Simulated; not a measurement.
# Bands by layer and vacuum level of trilayer CaHCl, part 3 of 4

Aim: the bands that angle-resolved photoemission would see on trilayer CaHCl, and the vacuum level.

DFT, LDA, plane-wave PAW, default files, scalar-relativistic.

So far, gap on the k-mesh (eV): step 2 (the crystal that the slab is cut from) 4.07.

## Step 4: Layer-resolved bands, DOS and potential (continued)

A(k,E), total over k along the path and E. Zero: valence-band maximum.

Ten even steps from '_' (0.0 eV⁻¹) to '@' (16.4 eV⁻¹), each cell a mean:
```
______....::@@##----::::::::::::::::--==++==++++******##++--::..______
....::::::----==@@%%######**####****==--++**##%%%%%%##++++--::--::....
------::--::----::==++++==----====++**####==--::::::::::::..::::::----
____________________..::::::::::::::::________________________________
__________________________........____________________________________
______________________________________________________________________
______________________________________________________________________
______________________________________________________________________
______________________________________________________________________
______________________________________________________________________
______________________________________________________________________
______....::--++==**++==++======++++**++++++++++====++==--....________
++++++==++--::..________............______............::::--++==++++++
________________________..--++--....__________________________________
::::::----==--====**##%%**++--++####****++++++--====--==--::::::::::::
++++++++==********==::..::------::::====++==**##%%####%%####******++++
****##**==::::..::----====------==------::::..........::--++++++##****
________::::==++==::....__________......----::::::::..::....__________
======------::..::::::::----------::::::..::----------==--------======
__________________________________________....________________________
______________________________________________________________________
______________________________________________________________________
```
Columns: k along the path (Å⁻¹) from 0 to 2.79; rows upwards: E (eV) from -5.81 to 6.11.

A(k,E), top over k along the path and E. Zero: valence-band maximum.

Values in eV⁻¹, 12 rows by 16 columns, each cell a mean:
```
0.6 0.8 1.4 2.1 1.9 1.5 1.7 1.7 1.7 1.9 2.2 2.4 2.1 1.6 0.8 0.6
1.0 0.9 0.9 1.1 1.5 1.8 1.4 1.7 1.7 1.5 1.1 0.9 0.7 0.6 0.9 1.0
0.0 0.0 0.0 0.0 0.0 0.2 0.4 0.2 0.1 0.0 0.0 0.0 0.0 0.0 0.0 0.0
0.0 0.0 0.0 0.0 0.0 0.0 0.0 0.0 0.0 0.0 0.0 0.0 0.0 0.0 0.0 0.0
0.0 0.0 0.0 0.0 0.0 0.0 0.0 0.0 0.0 0.0 0.0 0.0 0.0 0.0 0.0 0.0
0.0 0.0 0.0 0.1 0.1 0.1 0.1 0.1 0.1 0.1 0.1 0.1 0.0 0.0 0.0 0.0
1.3 1.4 1.5 1.4 1.4 1.4 1.3 1.4 1.5 1.5 1.5 1.4 1.5 1.5 1.4 1.2
0.8 0.5 0.2 0.2 0.5 1.6 1.9 1.8 1.2 0.9 0.9 1.0 0.5 0.4 0.5 0.8
2.1 2.4 2.5 2.5 2.0 0.9 0.6 0.8 1.4 1.3 1.2 1.2 1.8 2.1 2.3 2.1
0.2 0.3 0.4 0.5 0.4 0.2 0.3 0.2 0.4 0.7 0.9 1.0 0.8 0.8 0.5 0.2
0.0 0.0 0.0 0.1 0.1 0.3 0.4 0.3 0.3 0.2 0.1 0.2 0.1 0.1 0.0 0.0
0.0 0.0 0.0 0.0 0.0 0.0 0.0 0.0 0.0 0.0 0.0 0.0 0.0 0.0 0.0 0.0
```
Columns: k along the path (Å⁻¹) from 0 to 2.79; rows upwards: E (eV) from -5.81 to 6.11.

A(k,E), middle over k along the path and E. Zero: valence-band maximum.

Ten even steps from '0' (0.0 eV⁻¹) to '9' (5.4 eV⁻¹), each cell a mean:
```
00001197322221212123334455577311000
22222335875555655433677989744222222
22222222244532233557532101111122232
00000000001211111221000000000000000
00000000000012121000000000000000000
00000000000000000000000000000000000
00000000000000000000000000000000000
00000000000000000000000000000000000
00000000000000000000000000000000000
00000000000000000000000000000000000
00000000000000000000000000000000000
00011224454444444455544444533111000
44544322100111111100111111113354544
00000000000114642100000000000000000
00013445555642124554443111122111000
67653322111112222223446898775555676
44432222335554545444211111133544544
00012356431100001111331000000000000
66554432222232223322123344454555566
00000000000000000000111111000000000
00000000000000000000000000000000000
00000000000000000000000000000000000
```
Columns: k along the path (Å⁻¹) from 0 to 2.79; rows upwards: E (eV) from -5.81 to 6.11.

Peaks of A(k,E) at the labelled points: for each region the eleven nearest the zero at most, each over 6 % of that point's highest, and the highest may be left out; weight and spread sum the levels within three half widths or 0.3 eV, so near peaks share levels. Peaks of the spectral function, the first 40 of 96 rows:

```csv
point,weight on,E (eV),A (1/eV),weight near the peak,rms spread of levels (eV)
M,total,-3.97,25.26,4,0.006
M,total,-2.69,34.03,8,0.049
M,total,-2.29,14.87,4,0.077
M,total,-2.13,14.58,4,0.077
M,total,-1.81,13.12,2,0
M,total,-0.83,14.35,4,0.076
M,total,-0.69,14.61,6,0.141
M,total,-0.49,13.88,4,0.096
M,total,4.59,12.84,2,0
M,total,4.99,13.05,2,0
M,total,5.53,12.71,2,0
M,top,-2.69,12.35,2.019,0.011
M,top,-2.13,0.749,0.133,0.077
M,top,-1.81,6.224,0.989,0
M,top,-0.83,3.748,1.287,0.074
M,top,-0.69,5.353,1.591,0.119
M,top,-0.49,2.342,1.091,0.086
M,top,4.59,2.896,0.449,0
M,top,4.99,3.761,0.579,0
M,top,5.53,3.514,0.554,0
M,middle,-3.97,11.32,1.797,0.006
M,middle,-2.77,5.615,1.659,0.069
M,middle,-2.63,6.404,1.659,0.069
M,middle,-2.29,7.096,1.93,0.077
M,middle,-2.13,6.587,1.93,0.077
M,middle,-0.83,5.271,0.857,0.039
M,middle,-0.49,7.372,1.195,0.042
M,middle,4.59,4.022,0.629,0
M,middle,4.99,2.832,0.428,0
M,middle,5.53,4.957,0.785,0
Γ,total,-3.87,7.894,3,0.102
Γ,total,-3.09,6.823,1,0
Γ,total,-2.65,26.11,5,0.053
Γ,total,-2.53,10.12,5,0.053
Γ,total,-2.15,7.077,1,0
Γ,total,-1.59,26.79,8,0.098
Γ,total,-1.39,27.17,8,0.098
Γ,total,-0.79,6.791,1,0
Γ,total,-0.23,17.93,5,0.106
Γ,total,-0.03,7.58,4,0.092
```

The DOS has structure finer than the step of the table below, so its rows give means over 1 eV, whole bins alone (the curve runs from -21.6 to 5.51 eV). Peaks (eV: height): total -19.5: 95.4, -13.9: 17.1, -1.9: 29.0, -0.3: 23.4; Cl 3p -3.9: 12.8, -2.6: 16.6, -1.9: 27.1, -0.3: 6.89; H 1s -0.3: 13.9; Ca 4s -14.3: 0.654, -3.9: 1.45, -3.2: 1.00, 4.9: 2.97; Ca 3d* 5.2: 18.6.

* holds the states left over by the projection beside any projected weight of its own. DOS against E, zero at the valence-band maximum; means over each step; 7 of 8 lines; values in states/eV/cell:

```csv
E (eV),total,Cl 3p,H 1s,Ca 4s,Ca 3d*,Ca 4p,Cl 3s
-21,0,0,0,0,0,0,0
-20,18.3,0.0711,0.154,0.0455,0,0,0.0766
-19,17.7,0.0706,0.0433,0.0271,0,0,0.0444
-18,0,0,0,0,0,0,0
-17,0,0,0,0,0,0,0
-16,0,0,0,0,0,0,0
-15,0.203,5.5e-4,9.4e-5,0.0387,0,0.00457,0.159
-14,9.65,0.0203,0.00765,0.493,0,0.143,8.97
-13,2.15,0.00137,0.00147,0.0584,0,0.0187,2.06
-12,0,0,0,0,0,0,0
-11,0,0,0,0,0,0,0
-10,0,0,0,0,0,0,0
-9,0,0,0,0,0,0,0
-8,0,0,0,0,0,0,0
-7,0,0,0,0,0,0,0
-6,0,0,0,0,0,0,0
-5,0.00968,0.00651,0.00123,0.00177,9.8e-5,4.0e-5,3.1e-5
-4,7.37,5.68,0.720,0.741,0.0936,0.0698,0.0660
-3,10.7,8.83,0.921,0.586,0.196,0.0962,0.0737
-2,17.5,16.0,0.759,0.163,0.475,0.0852,0.0373
-1,2.61,0.863,1.48,0.0461,0.191,0.0239,0.00759
0,9.81,2.93,5.81,0.251,0.704,0.0731,0.0378
1,0,0,0,0,0,0,0
2,0,0,0,0,0,0,0
3,3.0e-4,0,0,0,3.0e-4,0,0
4,0.703,0.00365,0.00144,0.0255,0.671,3.7e-5,9.3e-4
5,15.4,0.192,0.107,1.93,13.1,0.00505,0.132
```

Sums over each group's atoms; a table of it gives point samples, which can step over narrow peaks. Table of DOS of the group by E, zero at the valence-band maximum; 7 of 16 lines; values in states/eV:

```csv
E (eV),other layers: Cl 3p,layer 1: Cl 3p,layer 3: H 1s,other layers: H 1s,middle: H 1s,other layers: Ca 4s,middle: Ca 4s
-20,0.00182,0.00104,0.00557,0.00557,1.9e-4,0.00167,1.1e-4
-18,0,0,0,0,0,0,0
-16,0,0,0,0,0,0,0
-14,0.0299,1.1e-4,0.00262,0.00262,0.00499,0.194,0.200
-12,0,0,0,0,0,0,0
-10,0,0,0,0,0,0,0
-8,0,0,0,0,0,0,0
-6,0,0,0,0,0,0,0
-4,9.51,0.112,0.408,0.408,0.416,0.672,0.535
-2,18.4,5.18,0.351,0.351,0.314,0.0998,0.0598
0,2.21,0.509,1.61,1.61,1.67,0.110,0.0497
2,0,0,0,0,0,0,0
4,0.00188,1.7e-4,3.5e-4,3.5e-4,3.8e-4,2.6e-4,8.9e-5
```

Simulated valence spectra by photon energy, shown to 13 eV, since a deeper line would dwarf them at some energies; the 100 % can be that line's tail at the edge; this run's widths, added to any smearing of the DOS itself: Gaussian 0.45 eV, Lorentzian 0.05 eV plus 0.03 an eV of depth. Table of intensity by binding energy, zero at the valence-band maximum; values in % of the maximum within 13 eV:

```csv
binding energy (eV),21.2 eV,40.8 eV,1486.7 eV,2150 eV,5414.7 eV
-1.0,0.584,0.628,0.651,0.715,0.545
-0.5,2.12,2.70,1.43,1.52,1.06
0.0,39.5,57.1,18.1,18.8,12.1
0.5,52.3,79.1,22.0,23.0,15.3
1.0,8.67,10.5,5.32,5.49,3.40
1.5,35.5,12.2,35.6,35.5,18.8
2.0,99.5,37.0,99.5,99.5,53.2
2.5,71.0,26.8,73.0,73.9,41.6
3.0,42.3,18.2,45.4,47.4,30.6
3.5,28.1,12.6,32.9,35.1,24.4
4.0,28.1,11.9,35.3,38.3,27.7
4.5,5.91,2.63,7.78,8.57,6.59
5.0,1.15,0.637,1.88,2.12,1.74
5.5,0.588,0.408,1.26,1.46,1.29
6.0,0.380,0.333,1.08,1.28,1.21
6.5,0.271,0.302,1.03,1.25,1.24
7.0,0.205,0.293,1.04,1.29,1.33
7.5,0.161,0.298,1.10,1.38,1.48
8.0,0.131,0.313,1.19,1.52,1.68
8.5,0.108,0.339,1.33,1.71,1.94
9.0,0.0912,0.378,1.52,1.98,2.31
9.5,0.0780,0.433,1.78,2.35,2.81
10.0,0.0675,0.511,2.15,2.87,3.52
10.5,0.0590,0.628,2.69,3.64,4.59
11.0,0.0521,0.814,3.54,4.86,6.29
11.5,-,1.14,5.01,6.99,9.29
12.0,-,1.82,7.99,11.3,15.5
12.5,-,3.80,16.1,23.2,32.4
```

Maxima picked by a test of local sharpness, so broad peaks and shoulders can be missing; peaks within 0.45 eV of a curve's cut are left out. Valence peaks, by row:

```csv
photon energy (eV),binding energy (eV),height (% of the maximum within 13 eV),main shell,its share (%)
21.2,3.861,31.02,Cl 3p,86.57
21.2,2.011,100,Cl 3p,94.23
21.2,0.3108,67.44,H 1s,57.96
40.8,19.56,134.9,Ca 3p,98.88
40.8,13.56,39.33,Cl 3s,97.5
40.8,3.861,13.1,H 1s,45.43
40.8,2.011,37.28,Cl 3p,42.14
40.8,0.3108,100,H 1s,64.3
1487,19.51,450.4,Ca 3p,99.26
1487,13.71,187.6,Cl 3s,98.39
1487,3.861,38.68,Cl 3p,86.73
1487,2.011,100,Cl 3p,97.79
1487,0.2608,29.55,Cl 3p,86.11
2150,19.51,484.2,Ca 3p,99.02
2150,13.76,277.5,Cl 3s,98.64
2150,3.861,41.78,Cl 3p,81.79
2150,2.011,100,Cl 3p,96.97
2150,0.2608,30.71,Cl 3p,82.33
5415,19.51,287.1,Ca 3p,97.7
5415,13.76,409.5,Cl 3s,99.06
5415,3.861,29.75,Cl 3p,61.19
5415,2.011,53.46,Cl 3p,92.25
5415,0.2608,20.13,Cl 3p,64.07
```

The planar mean, electrostatic potential oscillates, so the rows of the table below give means over windows of 1 Å about each position, cut where the curve ends. Its maxima inside the range that stand out by 2 % of the span (Å: eV): 9.9: 1.15, 10.7: 1.10, 13.3: 3.57, 16.1: 1.27, 16.8: 1.27, 19.6: 3.57, 22.2: 1.10, 23.0: 1.15. Its minima: 8.9: -5.56, 10.2: 0.164, 11.8: -6.51, 14.8: -6.55, 16.5: 0.322, 18.1: -6.55, 21.1: -6.51, 22.7: 0.164, 24.0: -5.56.

From the valence-band maximum. Table of planar mean, electrostatic potential by z; means over each step:

z (Å), planar mean, electrostatic potential (eV) and a bar from the least value:
```
        0       6.67 ##############################
        1       6.67 ##############################
        2       6.67 ##############################
        3       6.67 ##############################
        4       6.67 ##############################
        5       6.67 ##############################
        6       6.60 ##############################
        7       4.79 ##########################
        8      -3.43 ######
        9      -4.81 ###
       10       0.32 ###############
       11      -1.91 ##########
       12      -5.89 
       13       0.52 ###############
       14      -1.85 ##########
       15      -5.92 
       16      -0.27 ##############
       17      -0.72 #############
       18      -6.01 
       19      -1.04 ############
       20      -0.19 ##############
       21      -6.01 
       22      -1.31 ###########
       23       0.01 ##############
       24      -5.06 ##
       25      -2.79 ########
       26       5.25 ###########################
       27       6.62 ##############################
       28       6.67 ##############################
       29       6.67 ##############################
       30       6.67 ##############################
       31       6.67 ##############################
       32       6.67 ##############################
```

Shapes are the site's partial DOS without matrix elements, which overweights lines from ligand s bands. Table of intensity by emission energy less the core level's binding energy, zero at the valence-band maximum; read off at these points; values in % of the unpolarised maximum:

```csv
emission energy less the core level's binding energy (eV),Cl K-beta,"Cl K-beta, E along x","Cl K-beta, E along y","Cl K-beta, E along z","Cl L2,3"
-21.0,0.208,0.215,0.215,0.195,0.372
-20.0,0.512,0.536,0.536,0.465,1.11
-19.0,0.522,0.544,0.544,0.476,1.15
-18.0,0.250,0.257,0.257,0.237,0.887
-17.0,0.206,0.209,0.209,0.200,1.44
-16.0,0.217,0.219,0.219,0.213,3.26
-15.0,0.264,0.266,0.266,0.261,16.6
-14.0,0.353,0.356,0.356,0.347,93.5
-13.0,0.357,0.356,0.356,0.358,38.9
-12.0,0.400,0.402,0.402,0.394,4.99
-11.0,0.493,0.497,0.497,0.484,1.83
-10.0,0.635,0.640,0.640,0.623,0.962
-9.0,0.855,0.864,0.864,0.838,0.597
-8.0,1.23,1.24,1.24,1.20,0.409
-7.0,1.93,1.95,1.95,1.88,0.300
-6.0,3.59,3.63,3.63,3.51,0.236
-5.0,10.5,10.6,10.6,10.4,0.244
-4.0,41.7,41.9,41.9,41.4,1.07
-3.0,71.8,74.4,74.4,66.6,1.18
-2.2,99.9,103,103,94.1,0.764
-2.0,96.8,99.6,99.6,91.2,0.666
-1.0,33.7,33.4,33.4,34.4,0.298
0.0,21.3,15.8,15.8,32.2,0.549
1.0,5.12,4.33,4.33,6.68,0.0771
```

The spectra weight each projected shell by its atomic cross section (Dirac–Hartree–Slater) and angular factor, for linear light with the analyser at 0° from the polarisation. Broadening, on top of any smearing of the DOS itself: a Gaussian of 0.45 eV and a Lorentzian of 0.05 eV plus 0.03 times the binding energy (full widths), Fermi edge at 77 K. Each atom is damped by exp[−depth/(λ cos θ)], θ = 30° from the normal, λ from the universal curve. Curves are cut 10 eV under the photon energy, above any shell that the free atom's threshold puts out of reach, or at the lower edge of the window: 11.2 eV at 21.2 eV, 21.6 eV at 40.8 eV, 21.6 eV at 1486.7 eV, 21.6 eV at 2150 eV and 21.6 eV at 5414.7 eV. A star in tables and legends marks shells that hold the states left over by the projection (1.7 % of the filled ones), a stand-in for orbitals that the files don't project on. Dipole terms alone, which is rough above 3 keV; no background, satellites or final-state effects.

Share of each shell in the spectrum's area (%), by photon energy:

```csv
shell,21.2 eV,40.8 eV,1486.7 eV,2150 eV,5414.7 eV
Cl 3s,0.0,13.5,25.6,32.6,55.0
Cl 3p,78.2,6.9,17.0,14.5,8.5
Ca 4s,0.1,0.7,0.7,1.0,1.8
Ca 3p,0.0,48.5,56.5,51.8,34.6
H 1s,18.8,18.2,0.1,0.0,0.0
Ca 3d*,2.9,12.1,0.1,0.0,0.0
```

Regions along c: top from 22.0 to 28.9 Å, middle from 13.6 to 19.3 Å.

States with weight above 0.08 nearest the zero at M of the zone, within the window kept, -4.3 to 6.2 eV (levels that the program groups as degenerate share a row):

```csv
E (eV),"weight, total","weight, top","weight, middle"
-2.77,2.00,0.03,0.75
-2.70,2.00,0.98,0.02
-2.70,2.00,0.99,0.01
-2.63,2.00,0.03,0.87
-2.29,2.00,0.06,1.00
-2.13,2.00,0.07,0.93
-1.80,2.00,0.99,0.01
-0.83,2.00,0.50,0.80
-0.68,2.00,0.79,0.06
-0.49,2.00,0.30,1.14
```

States with weight above 0.08 nearest the zero at Γ of the zone, within the window kept, -4.3 to 6.2 eV (levels that the program groups as degenerate share a row):

```csv
E (eV),"weight, total","weight, top","weight, middle"
-1.58,2.00,1.00,0.00
-1.58,2.00,1.00,0.00
-1.39,2.00,0.00,0.96
-1.39,2.00,0.00,0.98
-0.78,1.00,0.22,0.41
-0.34,1.00,0.34,0.06
-0.25,1.00,0.23,0.39
-0.23,1.00,0.39,0.00
-0.20,1.00,0.16,0.60
-0.02,1.00,0.17,0.40
```

States with weight above 0.08 nearest the zero at X of the zone, within the window kept, -4.3 to 6.2 eV (levels that the program groups as degenerate share a row):

```csv
E (eV),"weight, total","weight, top","weight, middle"
-3.36,2.00,0.88,0.17
-2.56,2.00,0.24,0.83
-2.26,2.00,0.33,0.59
-2.23,2.00,0.01,0.41
-2.22,2.00,0.00,1.49
-1.99,2.00,0.61,0.33
-1.71,2.00,1.00,0.00
-0.40,2.00,0.46,0.81
-0.23,2.00,0.62,0.35
-0.07,2.00,0.43,0.74
```

The largest force component on a free atom is 0.079 eV/Å. The relaxation held a dispersion term that this run leaves out, so the two needn't agree; the term doesn't enter the levels.

Measured cost: 34 s on 4 threads of Intel Xeon Platinum 8488C (Sapphire Rapids), shared host (SCF, states at listed k-points, fields at the nuclei and DOS, LDA, CaHCl, 18 atoms, k-mesh 8×8×1, cutoff 420 eV).

(Continued in part 4 of 4.)

[Logs are printed without paths, hosts, clocks, repeated set-up lines and the standing remarks that a program may print on its own settings, such as how far it seeks lower states.]

[Hosts, paths, dates, database ids (printed as entryN), source tags and the programs' standing remarks are cut or masked in the printed files.]

[Maps of the electrostatic potential energy from the program leave out the sawtooth potential of an applied field or a dipole correction, so their vacuum need not be flat; work functions include it.]
